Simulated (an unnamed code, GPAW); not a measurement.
# TlSe (model structure) sheet: optical absorption

Wanted: the polarisability per area and the absorbance of a TlSe (model structure) sheet. The structure is a model built here, which may or may not match a known phase. The cell is first relaxed with the unnamed code.

Program: GPAW 26.7.0. Level of theory: DFT, RPBE, plane-wave PAW (GPAW data sets), scalar-relativistic, RPA, optical limit. Results are calculated unless marked as measured.

Most raw output is cut from this account.

### 1. The starting structure

The cell holds 4 atoms: 2 Tl and 2 Se. Its edges and angles: a = 4.089 Å, b = 4.089 Å, c = 34.524 Å, α = 90.0°, β = 90.0°, γ = 120.0°. All In replaced by Tl in a single layer of InSe. Vacuum lies along c. The height across the vacuum is the one that the program set for its solve, not the one typed.

Coordinates:

```cif
data_structure
_symmetry_space_group_name_H-M 'P 1'
_symmetry_Int_Tables_number 1
_cell_length_a 4.0890
_cell_length_b 4.0890
_cell_length_c 34.5240
_cell_angle_alpha 90.000
_cell_angle_beta 90.000
_cell_angle_gamma 120.000
_cell_volume 499.91
loop_
_atom_site_label
_atom_site_type_symbol
_atom_site_fract_x
_atom_site_fract_y
_atom_site_fract_z
_atom_site_occupancy
Tl1 Tl 0.00000 0.00000 0.34947 1
Tl2 Tl 0.00000 0.00000 0.26770 1
Se3 Se 0.33333 0.66667 0.38624 1
Se4 Se 0.33333 0.66667 0.23093 1
```

### 2. Relaxation

The structure was built or cut out here, so it is relaxed before any spectrum is computed.

This step: DFT, RPBE, plane-wave PAW, default files, scalar-relativistic, relaxation (unnamed code).

The input, input.yaml:

```yaml
crystal:
  lattice:
    - [4.0890384365, 0.0, 0.0]
    - [-2.0445192182, 3.541211163, 0.0]
    - [0.0, 0.0, 21.30730456]
  atoms:
    - { symbol: Tl, position: [0.0, 0.0, 0.56624279] }
    - { symbol: Tl, position: [0.0, 0.0, 0.43375721] }
    - { symbol: Se, position: [0.3333333333, 0.6666666667, 0.62582535] }
    - { symbol: Se, position: [0.3333333333, 0.6666666667, 0.37417465] }
  periodic: [true, true, false]
kpoints:
  mp_grid: { grid: [6, 6, 1] }
scf:
  occupations: { method: fermi_dirac, width: 0.05 }
hamiltonian:
  xc: rpbe
output:
  forces: true
  stress: true
relax:
  f_tol: 0.02
  max_steps: 50
  cell: {}
```

Run with:

```sh
> dft run input.yaml --threads 1 --pin off --max-ram 4096MiB --backend cpu --events-out ev --progress --plain --runs-dir out
```

Elapsed: 46 s, on 1 thread of Arm Neoverse V2, shared host; peak memory 0.6 GiB.

With the open boundary the program solves in a cell lengthened to 34.5 Å along the normal; volumes below are of that cell.

Step by step:

```
step  energy less that of the first step (eV)  largest force component (eV/Å)  volume (Å³)
   1                                   0.0000                          0.7914       499.91
   2                                  -0.1834                          0.4651       517.94
   3                                  -0.2562                          0.0488       538.59
   4                                  -0.2763                          0.0181       558.66
   5                                  -0.2772                          0.0046       563.86
  6*                                  -0.2796                          0.0050       563.86
```

Relaxation steps marked * repeat the geometry before them on a plane-wave basis chosen anew for their cell, so energy and pressure can jump there.

The run keeps the 12 symmetry operations that it works with, so distortions that break them were not tested.

```
cell as run  before  after  change
      a (Å)   4.089  4.343  +6.2 %
      b (Å)   4.089  4.343  +6.2 %
```

The atoms that moved most (Å, along periodic axes as changes of fractional coordinates times the final cell, across vacuum about the mean position):

```
atom     dx     dy      dz  length
 Tl2  0.000  0.000  -0.075   0.075
 Tl1  0.000  0.000   0.075   0.075
 Se3  0.000  0.000   0.064   0.064
 Se4  0.000  0.000  -0.064   0.064
```

Final coordinates:

```xyz
4
Lattice="4.3427 0.0000 0.0000 -2.1713 3.7609 0.0000 0.0000 0.0000 34.5240" Properties=species:S:1:pos:R:3
Tl    0.0000    0.0000   12.1400
Tl    0.0000    0.0000    9.1673
Se    0.0000    2.5072   13.3983
Se    0.0000    2.5072    7.9090
```

The relaxation ends with a largest force component of 0.005 eV/Å.

### 3. Ground state

First the ground state: is it a metal or has it a gap?

This step: DFT, RPBE, plane-wave PAW (GPAW data sets), scalar-relativistic, ground state (GPAW 26.7.0).

The cell differs from the one that the last finished run ended in (c 34.524 → 21.307 Å).

The input, gs.py:

```python
from ase import Atoms
from ase.dft.bandgap import bandgap
from gpaw import GPAW, PW, FermiDirac

atoms = Atoms(['Tl', 'Tl', 'Se', 'Se'],
              cell=[[4.342683596892, -0.000000000029, 0.000000000000],
                    [-2.171341798421, 3.760874315521, 0.000000000000],
                    [0.000000000000, 0.000000000000, 21.307304560000]],
              scaled_positions=[[0.000000000000, 1.000000000000, 0.569758188100],
                                [0.000000000000, 1.000000000000, 0.430241811900],
                                [0.333333333333, 0.666666666667, 0.628810907700],
                                [0.333333333333, 0.666666666667, 0.371189092300]],
              pbc=[True, True, False])
atoms.calc = GPAW(mode=PW(400), xc='RPBE', kpts={'size': (6, 6, 1), 'gamma': True},
                  occupations=FermiDirac(0.05), maxiter=150, txt='gs.txt')
print('energy (eV)', atoms.get_potential_energy())
print('Fermi level (eV)', atoms.calc.get_fermi_level())
print('valence electrons', atoms.calc.get_number_of_electrons())
print('gap (eV)', bandgap(atoms.calc, output=None)[0])
print('direct gap (eV)', bandgap(atoms.calc, direct=True, output=None)[0])
atoms.calc.write('gs.gpw')
```

Run with:

```sh
> OMP_NUM_THREADS=1 python gs.py
```

Numbers from this step:

- energy: -11.28 eV
- Fermi energy: -1.973 eV
- gap on the k-mesh: 0.3418 eV
- direct gap on the mesh: 0.4315 eV
- electrons: 38

There is a gap, 0.34 eV on this mesh (points off the mesh can give less), so no carriers' term is needed.

### 4. Bands for the response

The response needs many more empty bands than the density does.

This step: DFT, RPBE, plane-wave PAW (GPAW data sets), scalar-relativistic, bands at fixed density (GPAW 26.7.0).

The input, nscf.py:

```python
from ase.dft.bandgap import bandgap
from gpaw import GPAW, FermiDirac

calc = GPAW('gs.gpw').fixed_density(kpts={'size': (18, 18, 1), 'gamma': True}, nbands=78, convergence={'bands': 72},
                                    occupations=FermiDirac(0.001), txt='nscf.txt')
print('gap (eV)', bandgap(calc, output=None)[0])
print('direct gap (eV)', bandgap(calc, direct=True, output=None)[0])
print('top band over the Fermi level (eV)', min(calc.get_eigenvalues(kpt=k)[71] for k in range(len(calc.get_ibz_k_points()))) - calc.get_fermi_level())
calc.write('full.gpw', mode='all')
```

Run with:

```sh
> OMP_NUM_THREADS=1 python nscf.py
```

Numbers from this step:

| Item | Value |
| --- | --- |
| gap on the k-mesh | 0.3283 eV |

### 5. Dielectric function, RPA

Local fields let the induced charge screen the field inside the cell, which as a rule lowers ε, most along directions where the density is uneven.

This step: DFT, RPBE, plane-wave PAW (GPAW data sets), scalar-relativistic, RPA, optical limit (GPAW 26.7.0).

The input, df.py:

```python
from gpaw.response.df import DielectricFunction

df = DielectricFunction('full.gpw', frequencies={'type': 'nonlinear', 'domega0': 0.03, 'omega2': 8},
                        ecut=50,
                        eta=0.2,
                        nbands=72,
                        truncation='2D',
                        txt='df.txt')
for direction in ['x', 'z']:
    df.get_polarizability(xc='RPA', direction=direction, filename=f'df_{direction}.csv')
```

Run with:

```sh
> OMP_NUM_THREADS=1 python df.py
```

Numbers from this step:

* static polarisability along x: 5.861 Å
* strongest absorbance peak: 5.889 eV
* peak absorbance: 12.83 %

The absorbance of the free sheet, E ∥ x has structure finer than the step of the table below, so its rows give means over 0.5 eV, whole bins alone (the curve runs from 0 to 17.3 eV). Peaks (eV: height): 2.74: 11.4, 4.02: 12.0, 5.87: 12.8, 15.73: 5.27.

Values under the direct gap are tails of Lorentzian lines. Table of absorbance of the free sheet, E ∥ x by photon energy; means over each step:

```
photon energy (eV)  absorbance of the free sheet, E ∥ x (%)
               0.5                                    0.145
               1.0                                     1.28
               1.5                                     2.49
               2.0                                     4.36
               2.5                                     9.89
               3.0                                     9.16
               3.5                                     7.24
               4.0                                     10.8
               4.5                                     9.05
               5.0                                     10.4
               5.5                                     10.8
               6.0                                     12.3
               6.5                                     11.5
               7.0                                     9.65
               7.5                                     6.93
               8.0                                     5.51
               8.5                                     4.86
               9.0                                     5.33
               9.5                                     5.83
              10.0                                     4.96
              10.5                                     4.76
              11.0                                     4.30
              11.5                                     4.57
              12.0                                     4.67
              12.5                                     3.67
              13.0                                     3.01
              13.5                                     3.09
              14.0                                     3.57
              14.5                                     3.80
              15.0                                     4.20
              15.5                                     4.86
              16.0                                     4.40
              16.5                                     3.69
              17.0                                     3.89
```

The Im polarisability per area has structure finer than the step of the table below, so its rows give means over 0.5 eV, whole bins alone (the curve runs from 0 to 17.3 eV). Peaks (eV: height): E ∥ x 2.66: 7.51, 4.02: 5.32; E ∥ z 10.81: 1.04, 11.79: 0.796, 16.13: 0.892.

Values under the direct gap are tails of Lorentzian lines. Table of Im polarisability per area by photon energy; means over each step:

```
photon energy (eV)  E ∥ x (Å)  E ∥ z (Å)
               0.5      0.401    0.00817
               1.0       1.95     0.0152
               1.5       2.67     0.0191
               2.0       3.55     0.0259
               2.5       6.91     0.0385
               3.0       5.37     0.0905
               3.5       3.50     0.0769
               4.0       4.78      0.136
               4.5       3.49      0.148
               5.0       3.66      0.116
               5.5       3.46      0.122
               6.0       3.71      0.106
               6.5       3.17      0.108
               7.0       2.42      0.170
               7.5       1.57      0.251
               8.0       1.15      0.282
               8.5      0.945      0.337
               9.0      0.984      0.390
               9.5       1.03      0.382
              10.0      0.821      0.621
              10.5      0.748      0.891
              11.0      0.642      0.891
              11.5      0.654      0.725
              12.0      0.642      0.762
              12.5      0.480      0.694
              13.0      0.375      0.631
              13.5      0.371      0.536
              14.0      0.416      0.503
              14.5      0.428      0.453
              15.0      0.459      0.448
              15.5      0.518      0.491
              16.0      0.453      0.795
              16.5      0.365      0.669
              17.0      0.374      0.539
```

The Re polarisability per area by photon energy:

```
photon energy (eV)  E ∥ x (Å)  E ∥ z (Å)
               0.0       5.86      0.587
               0.5       6.19      0.590
               1.0       6.72      0.589
               1.5       5.50      0.594
               2.0       6.32      0.606
               2.5       4.55      0.627
               3.0      0.160      0.633
               3.5       1.60      0.619
               4.0       1.16      0.637
               4.5      0.132      0.602
               5.0      0.416      0.583
               5.5     0.0339      0.615
               6.0     -0.801      0.624
               6.5      -1.28      0.683
               7.0      -1.81      0.755
               7.5      -1.73      0.746
               8.0      -1.29      0.751
               8.5      -1.01      0.745
               9.0     -0.723      0.758
               9.5     -0.771      0.806
              10.0     -0.868      0.935
              10.5     -0.728      0.775
              11.0     -0.666      0.282
              11.5     -0.561      0.429
              12.0     -0.638      0.271
              12.5     -0.655      0.236
              13.0     -0.510      0.149
              13.5     -0.388      0.168
              14.0     -0.346      0.167
              14.5     -0.304      0.203
              15.0     -0.307      0.273
              15.5     -0.291      0.379
              16.0     -0.451      0.370
              16.5     -0.355    -0.0220
              17.0     -0.305     0.0904
```

### 6. Results

```yaml
static_polarisability_along_x: 5.86 Å
strongest_absorbance_peak: 5.89 eV
peak_absorbance: 12.8 %
```

In words: At this level (RPBE, RPA) the TlSe sheet has a static in-plane polarisability of 5.86 Å and absorbs 7.0 % of green light at normal incidence. In the base run the highest peak of the absorbance is 12.8 % of normally incident light, at 5.89 eV (E ∥ x, up to 17 eV). On the mesh the gap is 0.33 eV and the least direct gap 0.43 eV, so on this mesh the band edges lie at different points. Excitons and phonon-assisted transitions are missing; RPBE gaps are as a rule too small, which pulls the onset down and the polarisability up, while the missing spin-orbit coupling works the other way with such heavy atoms. Spin-orbit coupling is left out although heavy atoms are present. The sum runs over mesh points, so small or evenly spaced maxima can still be ripples of the mesh. The curves end at 17 eV, about where the summed bands run out. GPAW gives the polarisability directly, with the Coulomb interaction cut off across the sheet. Besides steps told in other documents, this task had 1 step that the program refused or didn't finish; those not told in a step above aren't shown.

[Machine, clock and banner lines and Python warnings are left out of the logs.]

[Logs are printed without paths, hosts, clocks, repeated set-up lines and the standing remarks that a program may print on its own settings, such as how far it seeks lower states.]

[Hosts, paths, dates, database ids (printed as entryN), source tags and the programs' standing remarks are cut or masked in the printed files.]
